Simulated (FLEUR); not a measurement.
# Collinear magnetic orders of LaMnO3 with FLEUR, part 3 of 3

Does LaMnO3 prefer parallel or opposed moments?

FLEUR MaX-R8.1; PBE with U = 4 eV on Mn d; all-electron FLAPW, Dirac cores, scalar-relativistic bands.

So far, largest spin moment in the muffin-tin sphere (μB): step 2 (start 1: ferro ++) 3.88; step 3 (run 2 (antiferro +-)) 3.68.

**5. Spin–orbit coupling, moments along [001]**

Level of this step: PBE with U = 4 eV on Mn d; all-electron FLAPW, Dirac cores, scalar-relativistic bands with spin-orbit coupling (FLEUR).

Spin–orbit coupling ties the spins to the lattice and lets orbital moments form.

A new self-consistent run of the start ferro ++, with the moments along z.

File inp.xml:

```
<?xml version="1.0" encoding="UTF-8" standalone="no"?>
<fleurInput fleurInputVersion="0.39">
   <comment>
      LaMnO3
   </comment>
   <calculationSetup>
      <cutoffs Kmax="4.4" Gmax="13.2" GmaxXC="13.2" numbands="288"/>
      <scfLoop itmax="120" minDistance="0.0001" maxIterBroyd="15" imix="Anderson" alpha="0.05" precondParam="0.0" spinf="2.0" sdNocoIR="T"/>
      <coreElectrons ctail="T" frcor="F" kcrel="0" coretail_lmax="0"/>
      <xcFunctional name="pbe" relativisticCorrections="F"/>
      <magnetism jspins="2"/>
      <soc l_soc="T" theta="0.0" phi="0.0" spav="F"/>
      <expertModes spex="0" secvar="F"/>
      <geometryOptimization l_f="F" forcealpha="1.0" forcemix="BFGS" epsdisp="0.00001" epsforce="0.00001"/>
      <ldaU l_linMix="F" mixParam="0.05" spinf="1.0"/>
   </calculationSetup>
   <cell>
      <bzIntegration valenceElectrons="88.0" mode="hist" fermiSmearingEnergy="0.00183747">
         <kPointListSelection listName="default-1"/>
         <xi:include xmlns:xi="http://www.w3.org/2001/XInclude" href="kpts.xml"> </xi:include>
      </bzIntegration>
      <xi:include xmlns:xi="http://www.w3.org/2001/XInclude" href="sym.xml"> </xi:include>
      <bulkLattice scale="1.0">
         <bravaisMatrix>
            <row-1>    5.1975027331376342     3.0007796020895179     8.3626680100002098</row-1>
            <row-2>   -5.1975027331376342     3.0007796020895179     8.3626680100002098</row-2>
            <row-3>    0.0000000000000000    -6.0015592041790358     8.3626680100002098</row-3>
         </bravaisMatrix>
      </bulkLattice>
   </cell>
   <atomSpecies>
      <species name="Lanthanum (La)" element="La" atomicNumber="57">
         <mtSphere radius="2.8" gridPoints="925" logIncrement="0.014"/>
         <atomicCutoffs lmax="10" lnonsphr="8"/>
         <electronConfig flipSpins="F">
            <coreConfig>(1s1/2) (2s1/2) (2p1/2) (2p3/2) (3s1/2) (3p1/2) (3p3/2) (4s1/2) (3d3/2) (3d5/2) (4p1/2) (4p3/2) (4d3/2) (4d5/2)</coreConfig>
            <valenceConfig>(5s1/2) (5p1/2) (5p3/2) (6s1/2) (5d3/2) (5d5/2)</valenceConfig>
            <stateOccupation state="(5d3/2)" spinUp="0.200000" spinDown="0.200000"/>
            <stateOccupation state="(5d5/2)" spinUp="0.300000" spinDown="0.300000"/>
         </electronConfig>
         <energyParameters s="6" p="6" d="5" f="4"/>
         <lo type="SCLO" l="0" n="5" eDeriv="0"/>
         <lo type="SCLO" l="1" n="5" eDeriv="0"/>
      </species>
      <species name="Manganese 4.501" element="Mn" atomicNumber="25">
         <mtSphere radius="2.31" gridPoints="763" logIncrement="0.016"/>
         <atomicCutoffs lmax="8" lnonsphr="6"/>
         <electronConfig flipSpins="F">
            <coreConfig>(1s1/2) (2s1/2) (2p1/2) (2p3/2)</coreConfig>
            <valenceConfig>(3s1/2) (3p1/2) (3p3/2) (4s1/2) (3d3/2) (3d5/2)</valenceConfig>
            <stateOccupation state="(3d3/2)" spinUp="1.7505" spinDown="0.2495"/>
            <stateOccupation state="(3d5/2)" spinUp="3.0" spinDown="0.0"/>
         </electronConfig>
         <energyParameters s="4" p="4" d="3" f="4"/>
         <ldaU l="2" U="4.0" J="0.0" l_amf="F"/>
         <lo type="SCLO" l="0" n="3" eDeriv="0"/>
         <lo type="SCLO" l="1" n="3" eDeriv="0"/>
      </species>
      <species name="Oxygen (O)" element="O" atomicNumber="8">
         <mtSphere radius="1.3" gridPoints="431" logIncrement="0.024"/>
         <atomicCutoffs lmax="6" lnonsphr="4"/>
         <electronConfig flipSpins="F">
            <coreConfig>(1s1/2)</coreConfig>
            <valenceConfig>(2s1/2) (2p1/2) (2p3/2)</valenceConfig>
            <stateOccupation state="(2p1/2)" spinUp="0.666667" spinDown="0.666667"/>
            <stateOccupation state="(2p3/2)" spinUp="1.333333" spinDown="1.333333"/>
         </electronConfig>
         <energyParameters s="2" p="2" d="3" f="4"/>
      </species>
   </atomSpecies>
   <atomGroups>
      <atomGroup species="Lanthanum (La)">
         <relPos label="                   1">-1.000/4.000 -1.000/4.000 -1.000/4.000</relPos>
         <relPos label="                   2">1.000/4.000 1.000/4.000 1.000/4.000</relPos>
         <force calculate="T" relaxXYZ="TTT"/>
      </atomGroup>
      <atomGroup species="Manganese 4.501">
         <relPos label="                   3">.0000000000 .0000000000 .0000000000</relPos>
         <force calculate="T" relaxXYZ="TTT"/>
      </atomGroup>
      <atomGroup species="Manganese 4.501">
         <relPos label="                   4">1.000/2.000 1.000/2.000 1.000/2.000</relPos>
         <force calculate="T" relaxXYZ="TTT"/>
      </atomGroup>
      <atomGroup species="Oxygen (O)">
         <relPos label="                   5">-.1933000000 -.3067000000 1.000/4.000</relPos>
         <relPos label="                   6">1.000/4.000 -.1933000000 -.3067000000</relPos>
         <relPos label="                   7">-.3067000000 1.000/4.000 -.1933000000</relPos>
         <relPos label="                   8">.1933000000 .3067000000 -1.000/4.000</relPos>
         <relPos label="                   9">-1.000/4.000 .1933000000 .3067000000</relPos>
         <relPos label="                  10">.3067000000 -1.000/4.000 .1933000000</relPos>
         <force calculate="T" relaxXYZ="TTT"/>
      </atomGroup>
   </atomGroups>
   <output dos="F" band="F" slice="F">
      <bandDOS minEnergy="-.5*Htr" maxEnergy="0.5*Htr" sigma="0.015" storeEVData="T"/>
      <plotting iplot="0" polar="F">
         <plot TwoD="T" vec1="  1.0  0.0  0.0" vec2="  0.0  1.0  0.0" vec3="  0.0  0.0  1.0" zero="  0.0  0.0  0.0" file="plot"/>
      </plotting>
      <moessbauerParams electricFieldGradient="F" isomerShift="F" coreHyperfine="F" valenceHyperfine="F"/>
   </output>
</fleurInput>
```

File crystal.txt:

```
LaMnO3
&input film=F cartesian=F /
2.75040000002  1.58794418039  4.42533333330
-2.75040000002  1.58794418039  4.42533333330
0.00000000000  -3.17588836078  4.42533333330
1.8897261246
1.0 1.0 1.0

10
57 0.75000000000  0.75000000000  0.75000000000
57 0.25000000000  0.25000000000  0.25000000000
25 0.00000000000  0.00000000000  0.00000000000 : 4.501
25 0.50000000000  0.50000000000  0.50000000000 : 4.501
8 0.80670000000  0.69330000000  0.25000000000
8 0.25000000000  0.80670000000  0.69330000000
8 0.69330000000  0.25000000000  0.80670000000
8 0.19330000000  0.30670000000  0.75000000000
8 0.75000000000  0.19330000000  0.30670000000
8 0.30670000000  0.75000000000  0.19330000000

&soc 0.0000000 0.0000000 /
&kpt div1=8 div2=8 div3=8 gamma=T /
```

Launch:

```sh
OMP_NUM_THREADS=1 inpgen -f crystal.txt > inpgen.log  # inp.xml is then edited as shown
OMP_NUM_THREADS=1 mpirun -n 8 fleur_MPI > fleur.log
```

The log of the run:

```text
[banner, memory and clock lines left out]
Welcome to FLEUR        (www.flapw.de)
      MaX-Release 8.1          (www.max-centre.eu)

 ========== k-point set info ==========
 Selected k-point list: default-1
 k-point list type: mesh
 0 x 0 x 0
 Number of k points: 96

 [... set-up left out ...]
 no density matrix found ... skipping LDA+U
 Reset of history
 Iteration:     1   Distance:      25.43746326 me/bohr^3
 Iteration:     2   Distance:      21.46896204 me/bohr^3
 Iteration:     3   Distance:      18.07333308 me/bohr^3
 Iteration:     4   Distance:       8.86518989 me/bohr^3
 Iteration:     5   Distance:       9.61856336 me/bohr^3
 Iteration:     6   Distance:       3.39712398 me/bohr^3
 Iteration:     7   Distance:       1.05948914 me/bohr^3
 Iteration:     8   Distance:       0.92449368 me/bohr^3
 Iteration:     9   Distance:       0.50017512 me/bohr^3
 Iteration:    10   Distance:       0.29597926 me/bohr^3
 Iteration:    11   Distance:       0.04612101 me/bohr^3
 Iteration:    12   Distance:       0.04054854 me/bohr^3
 Iteration:    13   Distance:       0.01142672 me/bohr^3
 Iteration:    14   Distance:       0.00740313 me/bohr^3
[... lines left out ...]
 Iteration:    18   Distance:       0.00133528 me/bohr^3
 Iteration:    19   Distance:       0.00062575 me/bohr^3
 Iteration:    20   Distance:       0.00034557 me/bohr^3
 Iteration:    21   Distance:       0.00029317 me/bohr^3
 Iteration:    22   Distance:       0.00015258 me/bohr^3
 Iteration:    23   Distance:       0.00016610 me/bohr^3
 Iteration:    24   Distance:       0.00003591 me/bohr^3

 ********************************************************************
 Run finished successfully
 Stop message:
   all done
 ********************************************************************

--- out.xml (last complete iteration) ---
<iteration numberForCurrentRun="   24" overallNumber="   24">
         [... left out ...]
         <bandgap value="0.0012992519" units="eV"/>
         <sumValenceSingleParticleEnergies value="-7.6827386810" units="Htr"/>
         <FermiEnergy value="0.6007126332" units="Htr"/>
         [... left out ...]
         <magneticMomentsInMTSpheres units="muBohr">
            <globalMagMoment atomType="1" vec="0.00000   0.00000   0.02605"/>
            <globalMagMoment atomType="2" vec="0.00000   0.00000   3.88014"/>
            <globalMagMoment atomType="3" vec="0.00000   0.00000   3.88014"/>
            <globalMagMoment atomType="4" vec="0.00000   0.00000  -0.00667"/>
         </magneticMomentsInMTSpheres>
         <orbitalMomentsInMTSpheres units="muBohr">
            <globalMagMoment atomType="1" vec="0.00000   0.00000  -0.00138"/>
            <globalMagMoment atomType="2" vec="0.00000   0.00000  -0.01259"/>
            <globalMagMoment atomType="3" vec="0.00000   0.00000  -0.01259"/>
            <globalMagMoment atomType="4" vec="0.00000   0.00000   0.00069"/>
         </orbitalMomentsInMTSpheres>
         [... left out ...]
         <totalEnergy value="   -19764.4356271911" units="Htr">
            <sumOfEigenvalues value="   -11991.2729055607">
               <coreElectrons value="-11983.5901668797"/>
               <valenceElectrons value="-7.6827386810"/>
            </sumOfEigenvalues>
         [... left out ...]
            <freeEnergy value="-19764.4359163347"/>
            <extrapolationTo0K value="-19764.4357717629"/>
         </totalEnergy>
         [... left out ...]
         <ldaUDensityMatrixConvergence>
            <distance spin="1" distance="0.000003"/>
            <distance spin="2" distance="0.000001"/>
         </ldaUDensityMatrixConvergence>
         <densityConvergence units="me/bohr^3">
            <chargeDensity spin="1" distance="0.0000197297"/>
            <chargeDensity spin="2" distance="0.0000183998"/>
            <overallChargeDensity distance="0.0000359063"/>
            <spinDensity distance="0.0000128983"/>
         </densityConvergence>
      </iteration>
```

Wall time 37 min (8 MPI ranks of AMD EPYC 7R43, shared host); peak memory 3.6 GiB; 4.9 h of CPU time.

Spin moment in the muffin-tin sphere by atom:

```tsv
atom	spin moment in the muffin-tin sphere (μB)
La1	0.03
La2	0.03
Mn3	3.88
Mn4	3.88
O5	-0.01
O6	-0.01
O7	-0.01
O8	-0.01
O9	-0.01
O10	-0.01
```

Numbers from this step:

| Quantity | Value |
| --- | --- |
| free energy | -537817.6997 eV |
| program's band gap on this mesh (in a metal only a level spacing) | 0.001299 eV |
| magnetization | 7.999 μB |
| final state | ferromagnetic |
| orbital moment along the spin | -0.01259 μB |

Orbital moment in the sphere, along the spin axis by atom:

```tsv
atom	orbital moment in the sphere, along the spin axis (μB)
La1	-0.0014
La2	-0.0014
Mn3	-0.0126
Mn4	-0.0126
O5	0.0007
O6	0.0007
O7	0.0007
O8	0.0007
O9	0.0007
O10	0.0007
```

**6. Summary of results**

| Property | Result |
| --- | --- |
| lowest state found | ferromagnetic (typed ferro ++) |
| largest site spin moment | 3.88 μB |
| next finished state | antiferromagnetic, 544 meV a seeded atom higher |
| orbital moment on the atom of largest spin, along its spin (spin–orbit run) | -0.0126 μB |

**Reading.** The lowest state found is ferromagnetic, reached from the start ferro ++, with moments up to 3.88 μB. The next finished state costs 544 meV a seeded atom. On the atom of largest spin the orbital moment is almost quenched. Only 2 starts were tried; other patterns of signs, canted and longer-period orders were not.

[Logs and program files are shortened in this print: banners, set-up blocks, solver, clock and traceback lines can be left out without a mark of their own.]

[Logs are printed without paths, hosts, clocks, repeated set-up lines and the standing remarks that a program may print on its own settings, such as how far it seeks lower states.]

[Hosts, paths, dates, database ids (printed as entryN), source tags and the programs' standing remarks are cut or masked in the printed files.]

[Where a cell is said to come from a database of computed structures, the database is the Materials Project.]
